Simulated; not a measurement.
**How many bands does the GW gap of CBrF3 (P2_1/c) need?**

Aim: see how the G0W0 gap of CBrF3 (P2_1/c) on PBE moves with empty bands and screening cutoff, and what each rung costs.

Method: G0W0 on PBE, plane waves, PAW; PAW set soft_1.

### 1. The starting structure

Symmetry: P2_1/c, No. 14, monoclinic system. The conventional cell has a = 7.962 Å, b = 5.853 Å, c = 8.146 Å, α = 90.00°, β = 111.72°, γ = 90.00°. Nearest to C lie 3 F at 1.34 Å and 1 Br at 1.95 Å. Br has 1 C at 1.95 Å nearest. Nearest to F lie 1 C at 1.34 Å. Nearest to F lie 1 C at 1.34 Å. Farther neighbours and most contacts between anions are not listed.

Geometry: measured cell, ions relaxed with PBE. The runs that relaxed it are not among those shown.

### 2. 172 empty bands, screening to 36 eV

G0W0 replaces the xc potential by the self-energy, built once from these orbitals. Only a window of levels is corrected, while the sums run over the empty bands that the input names. This step takes PAW set soft_1 files.

File input.yaml:

```yaml
crystal:
  lattice:
    - [7.9616, 0.0, 0.0]
    - [0.0, 5.8533, 0.0]
    - [-3.0148630402, 0.0, 7.5675568613]
  atoms:
    - { symbol: C, position: [0.8019228836, 0.1087765861, 0.6875466131] }
    - { symbol: C, position: [0.1980771164, 0.6087765861, 0.8124533869] }
    - { symbol: C, position: [0.1980771164, 0.8912234139, 0.3124533869] }
    - { symbol: C, position: [0.8019228836, 0.3912234139, 0.1875466131] }
    - { symbol: Br, position: [0.6476672577, 0.8868198133, 0.741661624] }
    - { symbol: Br, position: [0.3523327423, 0.3868198133, 0.758338376] }
    - { symbol: Br, position: [0.3523327423, 0.1131801867, 0.258338376] }
    - { symbol: Br, position: [0.6476672577, 0.6131801867, 0.241661624] }
    - { symbol: F, position: [0.9620068759, 0.121725103, 0.8217929354] }
    - { symbol: F, position: [0.0379931241, 0.621725103, 0.6782070646] }
    - { symbol: F, position: [0.0379931241, 0.878274897, 0.1782070646] }
    - { symbol: F, position: [0.9620068759, 0.378274897, 0.3217929354] }
    - { symbol: F, position: [0.7241975736, 0.3156138772, 0.6613413935] }
    - { symbol: F, position: [0.2758024264, 0.8156138772, 0.8386586065] }
    - { symbol: F, position: [0.2758024264, 0.6843861228, 0.3386586065] }
    - { symbol: F, position: [0.7241975736, 0.1843861228, 0.1613413935] }
    - { symbol: F, position: [0.8298667462, 0.0478050269, 0.5413839642] }
    - { symbol: F, position: [0.1701332538, 0.5478050269, 0.9586160358] }
    - { symbol: F, position: [0.1701332538, 0.9521949731, 0.4586160358] }
    - { symbol: F, position: [0.8298667462, 0.4521949731, 0.0413839642] }
kpoints:
  mp_grid: { grid: [2, 2, 2] }
hamiltonian:
  xc: pbe
  pseudopotentials: { kind: paw, paw: { folder: soft_1 } }
scf:
  occupations: { method: fixed }
gw:
  n_empty_bands: 172
  ecut_chi: 36
  qp_bands: [v4, c4]
  qp_kpoints: band_edges
  screening: { model: contour_deformation }
```

On the command line:

```sh
> dft run input.yaml --threads 2 --pin off --max-ram 92160MiB --backend cuda --events-out ev --progress --plain --runs-dir out --devices 1 --max-vram 13GiB
```

Numbers of over 12 decimals in the logs are rounded to 6 here.

The log of the run:

```text
GPUs: using 1 of 1 available (devices: 1).
Engine: dft, x86_64-unknown-linux-gnu
Pseudopotentials: kind: paw
Pseudopotential: C, paw, valence charge 4, recommended cutoff 420 eV (normal), soft_1/C.paw
Pseudopotential: Br, paw, valence charge 7, recommended cutoff 420 eV (normal), soft_1/Br.paw
Pseudopotential: F, paw, valence charge 7, recommended cutoff 420 eV (normal), soft_1/F.paw
Functional definition: PBE
  parameter kappa = 0.804
  parameter beta = 0.066725
  exchange = pbe_x(kappa = kappa, mu = beta*pi^2/3)
  correlation = pbe_c(beta = beta)
device memory: the entry about to start is reckoned to put 3.4 GiB on a device that reports 52.3 GiB free (of which the cap on the GPU budget leaves the run 13.0 GiB)
GPU FFT provider: cuFFT
GPU libraries: cuBLAS 13.8.2, cuFFT 12.4.0, cuSOLVER 12.3.4
Crystal: 20 atoms, lattice volume = 352.661 Å³
Basis set: ecut = 420 eV, 6897 PW (Γ)
Bands: 84, of which v1, the nominal top of the filled ones, is band 64 counted from 1 (63 counted from 0)
Symmetry: 4 space group operations
Space group: P21/c (ITA 14), of the structure as read, at distance tolerance 7.1e-5 Å
k-points: 8
Non-local potential: C, projectors of the file, l = 0: 2, l = 1: 2, l = 2: 1
Non-local potential: Br, projectors of the file, l = 0: 2, l = 1: 2, l = 2: 2
Non-local potential: F, projectors of the file, l = 0: 2, l = 1: 2, l = 2: 1
PAW form: soft (Blöchl's): semilocal exchange-correlation on the pseudo side does not see the compensation charge
PAW one-centre angular grid: C, 110 points (default); XC on 64 Gauss nodes
PAW one-centre angular grid: Br, 110 points (default); XC on 64 Gauss nodes
PAW one-centre angular grid: F, 110 points (default); XC on 64 Gauss nodes
Initial density: superposition of atomic densities (chi_scale 0.1, normalization cell, long waves kept (reshape's long-wave potential 0.82 eV rms))
Initial wavefunctions: pseudopotential atomic-orbital guess
GPU buffer pool allocated for 129600 grid points (all kernels)
GPU transforms: local potential and band sums: pruned to the plane-wave sphere, on 54×40×60
Functional: x = pbe(κ = 0.804, μ = 0.219515), c = pbe(β = 0.066725)
SCF iter   1: F=—  HF=-21834.562592 eV  |F-HF|=—  |Δ(HF+E_count)|=         —  Δρ=6.67e-2  dr2=1.39e1  ethr=3.10e-3  ⟨swp⟩=5.0  Hψ=2449  notcnv=0  defer=135
preconditioner: auto → Resta (q_TF=auto, 2.304 Å⁻¹)  ε∞=2.7  [insulator: Δε(μ)=5.679 eV  Ē_g=16.985 eV  n_scr=66 (ndim 8)  ℏωp=22.4 eV  f_vac=0.154  ε∞_Penn≈2.7]
SCF iter   2: F=—  HF=-21830.787131 eV  |F-HF|=—  |Δ(HF+E_count)|=    3.78e0  Δρ=3.32e-2  dr2=2.42e0  ethr=3.10e-3  ⟨swp⟩=3.0  Hψ=1118  notcnv=0  defer=138
SCF iter   3: F=—  HF=-21830.146059 eV  |F-HF|=—  |Δ(HF+E_count)|=   6.41e-1  Δρ=9.45e-3  dr2=2.77e-1  ethr=1.89e-3  ⟨swp⟩=3.0  Hψ=1256  notcnv=0  defer=135
SCF iter   4: F=—  HF=-21830.086362 eV  |F-HF|=—  |Δ(HF+E_count)|=   5.97e-2  Δρ=3.52e-3  dr2=3.73e-2  ethr=2.17e-4  ⟨swp⟩=2.0  Hψ=1039  notcnv=0  defer=144
SCF iter   5: F=—  HF=-21830.082759 eV  |F-HF|=—  |Δ(HF+E_count)|=   3.60e-3  Δρ=1.22e-3  dr2=4.81e-3  ethr=2.91e-5  ⟨swp⟩=2.2  Hψ=1160  notcnv=0  defer=144
SCF iter   6: F=—  HF=-21830.083398 eV  |F-HF|=—  |Δ(HF+E_count)|=   6.39e-4  Δρ=2.69e-4  dr2=2.31e-4  ethr=3.76e-6  ⟨swp⟩=2.0  Hψ=944  notcnv=0  defer=144
SCF iter   7: F=—  HF=-21830.083604 eV  |F-HF|=—  |Δ(HF+E_count)|=   2.05e-4  Δρ=1.51e-4  dr2=4.79e-5  ethr=1.81e-7  ⟨swp⟩=2.0  Hψ=992  notcnv=0  defer=144
SCF iter   8: F=—  HF=-21830.083600 eV  |F-HF|=—  |Δ(HF+E_count)|=   3.85e-6  Δρ=4.28e-5  dr2=4.67e-6  ethr=3.75e-8  ⟨swp⟩=2.0  Hψ=992  notcnv=0  defer=128
SCF iter   9: F=—  HF=-21830.083603 eV  |F-HF|=—  |Δ(HF+E_count)|=   2.94e-6  Δρ=6.50e-6  dr2=1.51e-7  ethr=3.65e-9  ⟨swp⟩=2.0  Hψ=939  notcnv=0  defer=128
SCF iter  10: F=-21830.083603 eV  HF=-21830.083603 eV  |F-HF|=1.51e-8  |Δ(HF+E_count)|=   2.35e-7  Δρ=1.58e-6  dr2=1.13e-8  ethr=7.81e-11  ⟨swp⟩=13.2  Hψ=2983  notcnv=0
SCF 1 converged in 10 iterations: F = -21830.083603 eV  dr2 = 1.13e-8
  greatest PAW one-centre occupation: 0.934 electrons in one spin orbital (limit 2), on the F atom at site 19 (counted from 0), in its partial waves of l = 0
device memory: the entry about to start is reckoned to put 4.0 GiB (of the 4.1 GiB reckoned in all, the device holds 0.1 GiB already) on a device that reports 52.1 GiB free (of which the cap on the GPU budget leaves the run 12.9 GiB)
NSCF: frozen V_eff on 8 k-points
the band table was solved once the SCF had ended and its energy, with any forces and stress, was formed, with the checks that follow a solve (2711 applications of the Hamiltonian). They found nothing against the state; the energy, forces and stress were not computed again (output.eigenvalues in the input reference)
device memory: the entry about to start is reckoned to put 3.2 GiB on a device that reports 52.2 GiB free (of which the cap on the GPU budget leaves the run 13.0 GiB)
NSCF: frozen V_eff on 8 k-points
G₀W₀ screening: q 1/8
[... further progress lines ...]
device memory: the entry about to start is reckoned to put 1.4 GiB on a device that reports 52.0 GiB free (of which the cap on the GPU budget leaves the run 13.0 GiB)
NSCF: frozen V_eff on 1 k-points
device memory: the entry about to start is reckoned to put 1.4 GiB on a device that reports 52.1 GiB free (of which the cap on the GPU budget leaves the run 13.0 GiB)
NSCF: frozen V_eff on 1 k-points
SCF converged after 10 iterations
Free energy (F): -21830.083603 eV
Harris-Foulkes:  -21830.083603 eV  (|F-HF|=1.51e-8)
Internal energy: -21830.083603 eV  (E = F + TS)
E sigma→0 (E₀):  -21830.083603 eV
Fermi energy:    0.045670 eV
--- Per-component energies (eV) ---
  E_band       = -1148.257008
  E_kinetic    = 3226.581745
  E_local      = -12182.180116  (includes V_loc(G=0)·N_el)
  E_nonlocal   = 1341.176571
  E_hartree    = 4609.763658
  E_xc         = -1883.806118
  E_vxc        = -1831.705231  (∫ρ·V_xc dr)
  E_paw        = -12110.559974  (= ΣΔE_a)
  E_vpaw       = -921.669358  (= ΣTr[D̂ρ^β])
  E_aug_tail   = 0.008404  (compensation charges beyond the density's cutoff)
  E_ewald      = -4831.067773
  E_smearing   = -0.000000  (= −TS)
  E_closure    = -0.000000  (closes the sum)
  Σ components = -21830.083603   (vs F -21830.083603, Δ=0.00e0)
--- Band table (eV; the first three rows and the last of 8) ---
  k-point 0: bands = [... 60 lower, -0.1494, -0.0673, -0.0209, -0.0039, 4.9618, 5.2394, 5.4456, 5.5727, ... 16 higher]
  k-point 1: bands = [... 60 lower, -0.1213, -0.1213, -0.0167, -0.0167, 5.0731, 5.0731, 5.5605, 5.5605, ... 16 higher]
  k-point 2: bands = [... 60 lower, -0.2823, -0.2823, 0.0290, 0.0290, 5.3272, 5.3272, 5.5062, 5.5062, ... 16 higher]
  k-point 7: bands = [... 60 lower, -0.2233, -0.2233, -0.0634, -0.0634, 5.2538, 5.2538, 5.4070, 5.4070, ... 16 higher]
--- G₀W₀: contour deformation, 5 samples at zero and on the imaginary axis and 0 off it, 8 q-points, 172 empty bands' worth ---
  eigenvalues of the whole cell's RPA ε∞ on this k-mesh (on a slab, of 1 + 4πα/V) = 1.9402, 2.1226, 2.1611; static W/v taken at q = 0 is 0.479990
  gw.qp_kpoints: band_edges: 8 of 8 stored k-points solved, in 1 pass; an edge of the gap read off the rows below is read off those points alone
    ik  band        ε_KS         Σx   Σc(E_QP)       V_xc       Z   E_QP_lin       E_QP  E_QP is
     0    61     -0.1494   -20.7593     2.6389   -16.3667  0.8367    -1.9358    -1.9031  root
     0    62     -0.0673   -20.5510     2.5808   -16.2772  0.8369    -1.7904    -1.7602  root
     0    63     -0.0209   -20.4329     2.5618   -16.1985  0.8372    -1.7226    -1.6933  root
     0    64     -0.0039   -20.7404     2.5859   -16.4640  0.8374    -1.7239    -1.6944  root
     0    65      4.9618   -10.1963    -2.7975   -15.5359  0.8516     7.5609     7.5039  root
     0    66      5.2394   -10.7965    -2.8803   -16.3153  0.8489     7.9442     7.8779  root
     0    67      5.4456   -10.7602    -2.9872   -16.2163  0.8527     7.9730     7.9144  root
     0    68      5.5727   -11.3782    -3.0122   -17.0967  0.8464     8.3580     8.2791  root
     1    61     -0.1213   -20.8175     2.6243   -16.4648  0.8368    -1.8813    -1.8497  root
     1    62     -0.1213   -20.8175     2.6243   -16.4648  0.8368    -1.8813    -1.8497  root
     1    63     -0.0167   -20.5373     2.5726   -16.2783  0.8372    -1.7327    -1.7030  root
     1    64     -0.0167   -20.5373     2.5726   -16.2783  0.8372    -1.7327    -1.7030  root
     1    65      5.0731   -10.3848    -2.8267   -15.7786  0.8508     7.6999     7.6402  root
     1    66      5.0731   -10.3848    -2.8267   -15.7786  0.8508     7.6999     7.6402  root
     1    67      5.5605   -11.3853    -3.0142   -17.0653  0.8475     8.3013     8.2263  root
     1    68      5.5605   -11.3853    -3.0142   -17.0653  0.8475     8.3013     8.2263  root
     2    61     -0.2823   -20.6485     2.6440   -16.2393  0.8354    -2.0816    -2.0474  root
     2    62     -0.2823   -20.6485     2.6440   -16.2393  0.8354    -2.0816    -2.0474  root
     2    63      0.0290   -20.4948     2.5544   -16.2767  0.8375    -1.6633    -1.6346  root
     2    64      0.0290   -20.4948     2.5544   -16.2767  0.8375    -1.6633    -1.6346  root
     2    65      5.3272   -10.9586    -2.8859   -16.4895  0.8484     8.0409     7.9723  root
     2    66      5.3272   -10.9586    -2.8859   -16.4895  0.8484     8.0409     7.9723  root
     2    67      5.5062   -11.3256    -2.9563   -16.9987  0.8464     8.3000     8.2230  root
     2    68      5.5062   -11.3256    -2.9563   -16.9987  0.8464     8.3000     8.2230  root
[...]
7    61     -0.2233   -20.5031     2.6148   -16.1470  0.8359    -1.9973    -1.9645  root
     7    62     -0.2233   -20.5031     2.6148   -16.1470  0.8359    -1.9973    -1.9645  root
     7    63     -0.0634   -20.4248     2.5735   -16.1560  0.8370    -1.7889    -1.7586  root
     7    64     -0.0634   -20.4248     2.5735   -16.1560  0.8370    -1.7889    -1.7586  root
     7    65      5.2538   -10.4724    -2.8867   -15.9416  0.8505     7.8996     7.8364  root
     7    66      5.2538   -10.4724    -2.8867   -15.9416  0.8505     7.8996     7.8364  root
     7    67      5.4070   -11.0222    -2.9327   -16.6250  0.8479     8.1488     8.0770  root
     7    68      5.4070   -11.0222    -2.9327   -16.6250  0.8479     8.1488     8.0770  root
```

Elapsed: 14 s, on 1 × NVIDIA H100 80GB HBM3 (shared by 6 runs) with 2 threads of AMD EPYC 7R13 (Zen 3), shared host; peak memory 1.4 GiB; 17 s of CPU time.

In the SCF lines HF is the Harris–Foulkes energy and dr2 the Hartree energy of the density residual, in eV; the loop may stop once dr2 is under the threshold and the program's other checks hold. Hψ counts applications of the Hamiltonian.

Numbers from this step:

```yaml
bands_summed: 236
rpa_eps_infinity_on_this_mesh_eigenvalues: 1.940, 2.123, 2.161
plane_waves_in_the_screening_matrix: 167
q_points_in_the_mesh: 8
g0w0_gap_on_the_mesh: 9.127 eV
k_of_the_valence_top: -0.5, -0.5, 0
k_of_the_conduction_bottom: 0, 0, 0
starting_gap_on_the_mesh: 4.916 eV
z_at_the_valence_top: 0.8376
z_at_the_conduction_bottom: 0.8516
least_direct_g0w0_gap_on_the_computed_points: 9.197 eV
```

The gap on the mesh goes from 4.92 eV to 9.13 eV, a correction of +4.21 eV. Between the two edge states, bare exchange in place of the xc potential would open the gap by 9.58 eV, and correlation takes back 5.36 eV.

### 3. 489 empty bands, screening to 72 eV

Another rung: the empty bands reach about as high as the screening cutoff, so the two stay in balance.

input.yaml, as its differences from that of step 2:

```diff
@@ -34,4 +34,4 @@
 gw:
-  n_empty_bands: 172
-  ecut_chi: 36
+  n_empty_bands: 489
+  ecut_chi: 72
   qp_bands: [v4, c4]
```

The log of the run:

```text
GPUs: using 1 of 1 available (devices: 1).
[...]
GPU FFT provider: cuFFT
GPU libraries: cuBLAS 13.8.2, cuFFT 12.4.0, cuSOLVER 12.3.4
Crystal: 20 atoms, lattice volume = 352.661 Å³
Basis set: ecut = 420 eV, 6897 PW (Γ)
Bands: 84, of which v1, the nominal top of the filled ones, is band 64 counted from 1 (63 counted from 0)
Symmetry: 4 space group operations
[...]
k-points: 8
[...]
GPU buffer pool allocated for 129600 grid points (all kernels)
[...]
SCF iter   1: F=—  HF=-21834.562592 eV  |F-HF|=—  |Δ(HF+E_count)|=         —  Δρ=6.67e-2  dr2=1.39e1  ethr=3.10e-3  ⟨swp⟩=5.0  Hψ=2449  notcnv=0  defer=135
[...]
SCF iter  10: F=-21830.083603 eV  HF=-21830.083603 eV  |F-HF|=1.51e-8  |Δ(HF+E_count)|=   2.35e-7  Δρ=1.58e-6  dr2=1.13e-8  ethr=7.81e-11  ⟨swp⟩=13.2  Hψ=2983  notcnv=0
SCF 1 converged in 10 iterations: F = -21830.083603 eV  dr2 = 1.13e-8
[...]
NSCF: frozen V_eff on 8 k-points
[...]
G₀W₀ screening: q 1/8
[... further progress lines ...]
[...]
SCF converged after 10 iterations
Free energy (F): -21830.083603 eV
[...]
Internal energy: -21830.083603 eV  (E = F + TS)
E sigma→0 (E₀):  -21830.083603 eV
Fermi energy:    0.045670 eV
[...]
--- Band table (eV; the first three rows and the last of 8) ---
  k-point 0: bands = [... 60 lower, -0.1494, -0.0673, -0.0209, -0.0039, 4.9618, 5.2394, 5.4456, 5.5727, ... 16 higher]
  k-point 1: bands = [... 60 lower, -0.1213, -0.1213, -0.0167, -0.0167, 5.0731, 5.0731, 5.5605, 5.5605, ... 16 higher]
  k-point 2: bands = [... 60 lower, -0.2823, -0.2823, 0.0290, 0.0290, 5.3272, 5.3272, 5.5062, 5.5062, ... 16 higher]
  k-point 7: bands = [... 60 lower, -0.2233, -0.2233, -0.0634, -0.0634, 5.2538, 5.2538, 5.4070, 5.4070, ... 16 higher]
[...]
bands read: the sum over 553 bands ends inside a degenerate multiplet in 6 slots, whose members it reads at an even weight; the widest, k=1: bands 553 to 554 (counted from 1) at 1/2 each
[...]
0    61     -0.1494   -20.7593     2.4181   -16.3667  0.8281    -2.1653    -2.1239  root
     0    62     -0.0673   -20.5510     2.3317   -16.2772  0.8284    -2.0491    -2.0093  root
     0    63     -0.0209   -20.4329     2.3000   -16.1985  0.8290    -1.9943    -1.9552  root
     0    64     -0.0039   -20.7404     2.3392   -16.4640  0.8286    -1.9801    -1.9411  root
     0    65      4.9618   -10.1963    -3.1336   -15.5359  0.8415     7.2069     7.1677  root
     0    66      5.2394   -10.7965    -3.2172   -16.3153  0.8382     7.5869     7.5410  root
     0    67      5.4456   -10.7602    -3.2826   -16.2163  0.8429     7.6606     7.6191  root
     0    68      5.5727   -11.3782    -3.3440   -17.0967  0.8352     8.0022     7.9473  root
[...]
7    65      5.2538   -10.4724    -3.2222   -15.9416  0.8402     7.5443     7.5009  root
     7    66      5.2538   -10.4724    -3.2222   -15.9416  0.8402     7.5443     7.5009  root
     7    67      5.4070   -11.0222    -3.2718   -16.6250  0.8370     7.7875     7.7380  root
     7    68      5.4070   -11.0222    -3.2718   -16.6250  0.8370     7.7875     7.7380  root
```

It took 23 s on 1 × NVIDIA H100 80GB HBM3 (shared by 6 runs) with 2 threads; peak memory 2 GiB.

Numbers from this step:

```yaml
bands_summed: 553
rpa_eps_infinity_on_this_mesh_eigenvalues: 1.948, 2.134, 2.168
plane_waves_in_the_screening_matrix: 483
q_points_in_the_mesh: 8
g0w0_gap_on_the_mesh: 9.050 eV
k_of_the_valence_top: -0.5, -0.5, 0
k_of_the_conduction_bottom: 0, 0, 0
starting_gap_on_the_mesh: 4.916 eV
z_at_the_valence_top: 0.8292
z_at_the_conduction_bottom: 0.8415
least_direct_g0w0_gap_on_the_computed_points: 9.109 eV
```

Against the run with 2×2×2 mesh, 172 empty bands, screening to 36 eV, PAW set soft_1 files, the gap moves by −0.08 eV.

### 4. 1052 empty bands, screening to 120 eV

input.yaml, as its differences from that of step 3:

```diff
@@ -34,4 +34,4 @@
 gw:
-  n_empty_bands: 489
-  ecut_chi: 72
+  n_empty_bands: 1052
+  ecut_chi: 120.0
   qp_bands: [v4, c4]
```

The log of the run:

```text
GPUs: using 1 of 1 available (devices: 1).
[...]
GPU FFT provider: cuFFT
GPU libraries: cuBLAS 13.8.2, cuFFT 12.4.0, cuSOLVER 12.3.4
Crystal: 20 atoms, lattice volume = 352.661 Å³
Basis set: ecut = 420 eV, 6897 PW (Γ)
Bands: 84, of which v1, the nominal top of the filled ones, is band 64 counted from 1 (63 counted from 0)
Symmetry: 4 space group operations
[...]
k-points: 8
[...]
0    68      5.5727   -11.3782    -3.6231   -17.0967  0.8291     7.7099     7.6682  root
[...]
7    65      5.2538   -10.4724    -3.4923   -15.9416  0.8346     7.2635     7.2307  root
     7    66      5.2538   -10.4724    -3.4923   -15.9416  0.8346     7.2635     7.2307  root
     7    67      5.4070   -11.0222    -3.5507   -16.6250  0.8311     7.4965     7.4591  root
     7    68      5.4070   -11.0222    -3.5507   -16.6250  0.8311     7.4965     7.4591  root
[key lines of the parts left out:]
SCF converged after 10 iterations
Free energy (F): -21830.083603 eV
Fermi energy:    0.045670 eV
```

The job ended after 82 s (1 × NVIDIA H100 80GB HBM3 (shared by 6 runs) with 2 threads; peak memory 3.2 GiB).

This step gave:

| Quantity | Value |
| --- | --- |
| bands summed | 1116 |
| RPA ε∞ on this mesh (eigenvalues) | 1.945, 2.125, 2.158 |
| plane waves in the screening matrix | 1037 |
| G0W0 gap on the mesh | 9.031 eV |
| k of the valence top | -0.5, -0.5, 0 |
| k of the conduction bottom | 0, 0, 0 |
| starting gap on the mesh | 4.916 eV |
| least direct G0W0 gap on the computed points | 9.084 eV |

Against the run with 2×2×2 mesh, 489 empty bands, screening to 72 eV, PAW set soft_1 files, the gap moves by −0.019 eV.

(Continued in part 2 of 2.)

[Paths, hosts, dates, memory and timing lines, banners, echoed tables and standing remarks are left out of the program output.]

[Logs are printed without paths, hosts, clocks, repeated set-up lines and the standing remarks that a program may print on its own settings, such as how far it seeks lower states.]

[Runs of the session that timed out or met a known fault of the program may be left out.]

[Cells called generated may have been cut or substituted from an entry of the Crystallography Open Database or the Materials Project.]

[Hosts, paths, dates, database ids (printed as entryN), source tags and the programs' standing remarks are cut or masked in the printed files.]
